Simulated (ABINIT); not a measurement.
# BAs (F-43m): G0W0 in ABINIT against the wavefunction cutoff in GW, part 2 of 2

How does the gap of BAs (F-43m) converge in the wavefunction cutoff in GW?

ABINIT 10.8.3; LDA and many-body steps on it, plane waves. Known limits of the many-body steps: not at the basis limit; exchange with frozen shells missing; no spin-orbit coupling; coarse k mesh.

So far. Step 2 (Screening, 4×4×4 mesh, 29 bands, screening to 130.6 eV): Local fields lower ε∞ by 9 %. On a Γ-centred mesh this coarse the value itself is usually too large, while a short band sum pulls it down. Step 5 (17 Ha): The gap on the mesh goes from 1.35 eV to 2.24 eV, a correction of +0.89 eV.

## (6) Screening, 4×4×4 mesh, 29 bands, screening to 130.6 eV

This step: RPA screening on LDA, plane waves, norm-conserving pseudopotentials.

Contents of run.abi:

```
acell 3*1.0 Angstrom
rprim 
  -0.000000000000 2.388500000000 2.388500000000
  2.388500000000 -0.000000000000 2.388500000000
  2.388500000000 2.388500000000 -0.000000000000
ntypat 2
znucl 5 33
natom 2
typat 1 2
xred 
  0.000000000000 0.000000000000 0.000000000000
  0.250000000000 0.250000000000 0.250000000000
pp_dirpath "pseudos"
pseudos "B.upf, As.upf"
ecut 34
ngkpt 4 4 4
nshiftk 1
shiftk 0 0 0
kptopt 1
chksymbreak 0
istwfk *1
occopt 1
irdwfk 1
optdriver 3
nband 29
ecuteps 4.8
inclvkb 2
awtr 1
symchi 1
ecutwfn 25.5
indata_prefix "in"
outdata_prefix "out"
tmpdata_prefix "tmp"
```

On the command line:

```bash
OMP_NUM_THREADS=1 mpirun -n 4 abinit run.abi > log
```

The program printed:

```text
.Version 10.8.3 of ABINIT. v10.8.2 released Aug 2026.

 Symmetries : space group F-4 3 m (#216); Bravais cF (face-center cubic)
[... echo of the input left out ...]
== DATASET  1 ==================================================================
-   mpi_nproc: 4, omp_nthreads: 1 (-1 if OMP is not activated)

--- !DatasetInfo
iteration_state: {dtset: 1, }
dimensions: {natom: 2, nkpt: 8, mband: 29, nsppol: 1, nspinor: 1, nspden: 1, mpw: 1158, }
cutoff_energies: {ecut:  25.5, pawecutdg:  -1.0, }
[...]
--------------------------------------------------------------------------------
[... chi0 elements left out ...]
 For q-point:  0.000010 0.000020 0.000030
  dielectric constant =  14.1567
  dielectric constant without local fields =  15.5461

  Average fulfillment of the sum rule on Im[epsilon] for q-point    1 :     31.09  [%]
[... wings left out ...]
  q-point number  2        q = ( 0.250000, 0.000000, 0.000000) [r.l.u.]
--------------------------------------------------------------------------------
[... chi0 elements left out ...]
  Average fulfillment of the sum rule on Im[epsilon] for q-point    2 :     47.49  [%]

 [... 6 further q-points ...]
```

It took 4.2 s on 4 MPI ranks of Arm Neoverse V1, shared host; peak memory 0.35 GiB.

This step gave:

```
ε∞ with local fields, on this mesh, along the program's q direction : 14.16
the same without local fields                                       : 15.55
plasma frequency                                                    : 30.16 eV
plane waves in the screening matrix                                 : 89
```

## (7) 25.5 Ha

This step: G0W0 on LDA, plane waves, norm-conserving pseudopotentials.

run.abi, as its differences from that of step 6:

```diff
@@ -23,8 +23,17 @@
 irdwfk 1
-optdriver 3
+optdriver 4
 nband 29
+gwcalctyp 0
+ecutsigx 25.5
+symsigma 1
+nkptgw 2
+kptgw 
+  0.0000000000 0.0000000000 0.0000000000
+  0.5000000000 0.5000000000 0.0000000000
+bdgw 
+  7 12
+  8 11
 ecuteps 4.8
-inclvkb 2
-awtr 1
-symchi 1
+irdscr 1
+ppmodel 1
 ecutwfn 25.5
```

The program printed:

```text
.Version 10.8.3 of ABINIT. v10.8.2 released Aug 2026.

 Symmetries : space group F-4 3 m (#216); Bravais cF (face-center cubic)
[... echo of the input left out ...]
== DATASET  1 ==================================================================
-   mpi_nproc: 4, omp_nthreads: 1 (-1 if OMP is not activated)

--- !DatasetInfo
iteration_state: {dtset: 1, }
dimensions: {natom: 2, nkpt: 8, mband: 29, nsppol: 1, nspinor: 1, nspden: 1, mpw: 1158, }
cutoff_energies: {ecut:  25.5, pawecutdg:  -1.0, }
[...]
Band     E0 <VxcDFT>   SigX SigC(E0)      Z dSigC/dE  Sig(E)    E-E0       E
[...]
10   7.792 -11.351  -6.600  -3.725   0.821  -0.218 -10.509   0.842   8.634
       11   7.889 -11.085  -6.460  -3.706   0.818  -0.223 -10.334   0.751   8.640

== END DATASET(S) ==============================================================
================================================================================

 -outvars: echo values of variables after computation  --------
           etotal      0.0000000000E+00
            nband          29
             nkpt           8
          spgroup         216
 [... the other variables as echoed above ...]

 Calculation completed.
```

Run time: 2.7 s. Hardware: 4 MPI ranks; peak memory 0.09 GiB.

Numbers from this step:

```
G0W0 gap on the points computed              : 2.257 eV
starting gap on the mesh                     : 1.351 eV
k of the valence top                         : 0, 0, 0
k of the conduction bottom                   : 0.5, 0.5, 0
least direct G0W0 gap on the computed points : 4.118 eV
```

Against the run before, the gap moves by +0.016 eV.

## (8) Screening, 4×4×4 mesh, 29 bands, screening to 130.6 eV

This step: RPA screening on LDA, plane waves, norm-conserving pseudopotentials.

run.abi, as its differences from that of step 7:

```diff
@@ -23,18 +23,8 @@
 irdwfk 1
-optdriver 4
+optdriver 3
 nband 29
-gwcalctyp 0
-ecutsigx 25.5
-symsigma 1
-nkptgw 2
-kptgw 
-  0.0000000000 0.0000000000 0.0000000000
-  0.5000000000 0.5000000000 0.0000000000
-bdgw 
-  7 12
-  8 11
 ecuteps 4.8
-irdscr 1
-ppmodel 1
-ecutwfn 25.5
+inclvkb 2
+awtr 1
+symchi 1
 indata_prefix "in"
```

The program printed:

```text
.Version 10.8.3 of ABINIT. v10.8.2 released Aug 2026.

 Symmetries : space group F-4 3 m (#216); Bravais cF (face-center cubic)
[... echo of the input left out ...]
== DATASET  1 ==================================================================
-   mpi_nproc: 4, omp_nthreads: 1 (-1 if OMP is not activated)

--- !DatasetInfo
iteration_state: {dtset: 1, }
dimensions: {natom: 2, nkpt: 8, mband: 29, nsppol: 1, nspinor: 1, nspden: 1, mpw: 1807, }
cutoff_energies: {ecut:  34.0, pawecutdg:  -1.0, }
[...]
--------------------------------------------------------------------------------
[... chi0 elements left out ...]
 For q-point:  0.000010 0.000020 0.000030
  dielectric constant =  14.0796
  dielectric constant without local fields =  15.4581

  Average fulfillment of the sum rule on Im[epsilon] for q-point    1 :     31.15  [%]
[... wings left out ...]
  q-point number  2        q = ( 0.250000, 0.000000, 0.000000) [r.l.u.]
--------------------------------------------------------------------------------
[... chi0 elements left out ...]
  Average fulfillment of the sum rule on Im[epsilon] for q-point    2 :     47.53  [%]

 [... 6 further q-points ...]
```

It took 4.5 s on 4 MPI ranks; peak memory 0.37 GiB; 18 s of CPU time.

This step gave:

| Quantity | Value |
| --- | --- |
| ε∞ with local fields, on this mesh, along the program's q direction | 14.08 |
| the same without local fields | 15.46 |
| plasma frequency | 30.18 eV |
| plane waves in the screening matrix | 89 |

## (9) 34 Ha

This step: G0W0 on LDA, plane waves, norm-conserving pseudopotentials.

run.abi, as its differences from that of step 8:

```diff
@@ -23,8 +23,17 @@
 irdwfk 1
-optdriver 3
+optdriver 4
 nband 29
+gwcalctyp 0
+ecutsigx 34
+symsigma 1
+nkptgw 2
+kptgw 
+  0.0000000000 0.0000000000 0.0000000000
+  0.5000000000 0.5000000000 0.0000000000
+bdgw 
+  7 12
+  8 11
 ecuteps 4.8
-inclvkb 2
-awtr 1
-symchi 1
+irdscr 1
+ppmodel 1
 indata_prefix "in"
```

The program printed:

```text
.Version 10.8.3 of ABINIT. v10.8.2 released Aug 2026.

 Symmetries : space group F-4 3 m (#216); Bravais cF (face-center cubic)
[... echo of the input left out ...]
== DATASET  1 ==================================================================
-   mpi_nproc: 4, omp_nthreads: 1 (-1 if OMP is not activated)

--- !DatasetInfo
iteration_state: {dtset: 1, }
dimensions: {natom: 2, nkpt: 8, mband: 29, nsppol: 1, nspinor: 1, nspden: 1, mpw: 1807, }
cutoff_energies: {ecut:  34.0, pawecutdg:  -1.0, }
[...]
Band     E0 <VxcDFT>   SigX SigC(E0)      Z dSigC/dE  Sig(E)    E-E0       E
[...]
10   7.792 -11.361  -6.620  -3.725   0.821  -0.218 -10.527   0.834   8.626
       11   7.889 -11.104  -6.492  -3.707   0.817  -0.223 -10.365   0.739   8.628

== END DATASET(S) ==============================================================
================================================================================

 -outvars: echo values of variables after computation  --------
           etotal      0.0000000000E+00
            nband          29
             nkpt           8
          spgroup         216
 [... the other variables as echoed above ...]

 Calculation completed.
```

The job ended after 2.9 s (4 MPI ranks; peak memory 0.12 GiB).

Numbers from this step:

| Item | Value |
| --- | --- |
| G0W0 gap on the points computed | 2.255 eV |
| starting gap on the mesh | 1.351 eV |
| k of the valence top | 0, 0, 0 |
| k of the conduction bottom | 0.5, 0.5, 0 |
| least direct G0W0 gap on the computed points | 4.120 eV |

Against the run before, the gap moves by −0.002 eV.

## (10) The runs together

Times are wall times on 4 MPI ranks of Arm Neoverse V1, shared host, good to a factor of about two. A run's time includes the screening step that it read.

| run | mesh | bands | screening cutoff (eV) | DFT gap (eV) | gap on the mesh (eV) | direct (eV) | ε∞ used | time |
| --- | --- | --- | --- | --- | --- | --- | --- | --- |
| 10.2 Ha | 4×4×4 | 29 | 130.6 | 1.351 | 2.135 | 4.114 | 14.10 | 4.9 s |
| 17 Ha | 4×4×4 | 29 | 130.6 | 1.351 | 2.241 | 4.117 | 14.43 | 5.6 s |
| 25.5 Ha | 4×4×4 | 29 | 130.6 | 1.351 | 2.257 | 4.118 | 14.16 | 6.9 s |
| 34 Ha | 4×4×4 | 29 | 130.6 | 1.351 | 2.255 | 4.120 | 14.08 | 7.3 s |

## (11) Summary of results

```json
{"10.2 Ha": "2.135 eV", "17 Ha": "2.241 eV", "25.5 Ha": "2.257 eV", "34 Ha": "2.255 eV", "known limits": "not at the basis limit; exchange with frozen shells missing; no spin-orbit coupling; coarse k mesh"}
```

The setting moved: wavefunction cutoff in GW. From 10.2 Ha to 34 Ha the gap moves by +0.12 eV. It holds to 0.03 eV from 17 Ha on. Bands and screening cutoff are coupled, so a series along one setting does not show full convergence. The exchange cutoff follows the wavefunction cutoff here. Bands and cutoff are finite, so the gap is not at the basis limit. The miss can reach some tenths of an eV and take either sign; the mesh is an error of its own. In the G0W0 runs levels were corrected at 2 k points alone, so a gap called «on the mesh» is the least over those, and an edge elsewhere would be missed. The 4×4×4 mesh is coarse for this cell, which bears on the long-range parts of exchange and screening. The norm-conserving file of at least one element keeps a d shell over frozen s and p shells of the same row. Exchange with those shells is missing from the self-energy, an error of 0.3 to 0.9 eV in cases checked, whose sign depends on which edge lies on those atoms. The many-body steps are scalar-relativistic: spin-orbit coupling is not in them.

[Paths, hosts, dates, memory and timing lines, banners, echoed tables and standing remarks are left out of the program output.]

[Logs are printed without paths, hosts, clocks, repeated set-up lines and the standing remarks that a program may print on its own settings, such as how far it seeks lower states.]

[Runs of the session that timed out or met a known fault of the program may be left out.]

[Hosts, paths, dates, database ids (printed as entryN), source tags and the programs' standing remarks are cut or masked in the printed files.]

[G0W0 gaps are taken among the corrected bands and points alone; a level outside them can change the order at an edge.]

[Where the unnamed code stands beside ABINIT at settings called matched, ABINIT's density can come from a denser mesh and the files from another edition; pairs whose starting gaps differed by over 0.03 eV were left out, so agreement reads better than it is.]
